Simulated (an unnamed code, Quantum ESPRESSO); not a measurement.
# RbCl: heat capacity C_V against temperature, fitted and tested on a withheld row

System: RbCl, 1 Rb and 1 Cl in the cell, space group Pm-3m. Cell as run: a = 3.783, b = 3.783, c = 3.783 Å, angles 90.0, 90.0, 90.0°, 2 atoms.

Method: DFT LDA, scalar-relativistic, plane waves, GBRV ultrasoft pseudopotentials (Quantum ESPRESSO 7.5). Settings shared by all rows: cutoff 40 Ry, 6×6×6 k-mesh, fixed occupations, 2×2×2 q-mesh, acoustic sum rule “simple”, DOS mesh 12×12×12. These are harmonic frequencies at zero temperature: anharmonic shifts and linewidths and thermal expansion are left out. The q mesh stands for a supercell only 7.6 Å across, so branches between the solved wavevectors are rough. The structure comes from a database and need not be the phase that is stable at ambient conditions.

Harmonic thermodynamic functions per atom, summed over the density of states scaled to three modes an atom; melting is ignored.

The table, with one value held back:

```
temperature (K)  heat capacity C_V (J/mol-atom/K)
              0                              0.00
             50                             13.10
            100                             20.63
            200                             23.73
            300                             24.39
            400                             24.63
            500                                 ?
            600                             24.80
            700                             24.84
            800                             24.86
            900                             24.88
           1000                             24.89
```

What heat capacity C_V should the row at temperature = 500 K hold? Fit a suitable law to the other rows.

**Law.** At high temperature the harmonic heat capacity approaches 3R as C_V = 3R (1 − Θ²/20T² + b/T⁴), a parabola in 1/T², with Θ the second-moment Debye temperature. Only rows above 0.85 × 3R are used. In symbols, C_V = c0 + c1 w + c2 w², w = 10⁴/T², with heat capacity C_V in J/mol-atom/K.

**Fit.** Least squares on 8 rows gives c0 = 24.9407, c1 = -5.0369 and c2 = 0.77651.

```
temperature (K)         w  computed     fit  computed − fit
            200      0.25     23.73  23.730           0.000
            300   0.11111     24.39  24.391          -0.001
            400    0.0625     24.63  24.629           0.001
            600  0.027778     24.80  24.801          -0.001
            700  0.020408     24.84  24.838           0.002
            800  0.015625     24.86  24.862          -0.002
            900  0.012346     24.88  24.879           0.001
           1000      0.01     24.89  24.890           0.000
```

The intercept, 24.94, stands against 3R = 24.94 J/(mol K). From the linear term, Θ = √(−20 × 10⁴ c1 / c0) = 201 K.

**Prediction.** At temperature = 500 K, w = 0.04, so the law predicts 24.740 J/mol-atom/K. The computed value is 24.74 J/mol-atom/K, within one unit of its last digit of the prediction. The row lies between fitted rows, so this is an interpolation. The miss is of the size of the rounding of the printed values.

Measured cost of this study's runs, whether or not they are used above (LDA, RbCl, 2 atoms, k-mesh 6×6×6, cutoff 40 Ry), on shared hosts:

| program | run | q-mesh | hardware | wall time |
| --- | --- | --- | --- | --- |
| Quantum ESPRESSO's pw.x | SCF | – | 2 MPI ranks of Intel Xeon Platinum 8488C (Sapphire Rapids) | 6.2 s |
| Quantum ESPRESSO's ph.x | phonons by linear response | 2×2×2 | 2 MPI ranks of Intel Xeon Platinum 8488C (Sapphire Rapids) | 5.4 min |
| Quantum ESPRESSO's matdyn.x | phonon density of states | 2×2×2 | 1 thread of Intel Xeon Platinum 8488C (Sapphire Rapids) | 2.1 s |

Each time is that of one step. Some steps read the files of earlier runs, which need not all be listed here.

[Host names and launcher messages were left out of these logs when they were recorded.]

[Logs are printed without paths, hosts, clocks, repeated set-up lines and the standing remarks that a program may print on its own settings, such as how far it seeks lower states.]

[Hosts, paths, dates, database ids (printed as entryN), source tags and the programs' standing remarks are cut or masked in the printed files.]
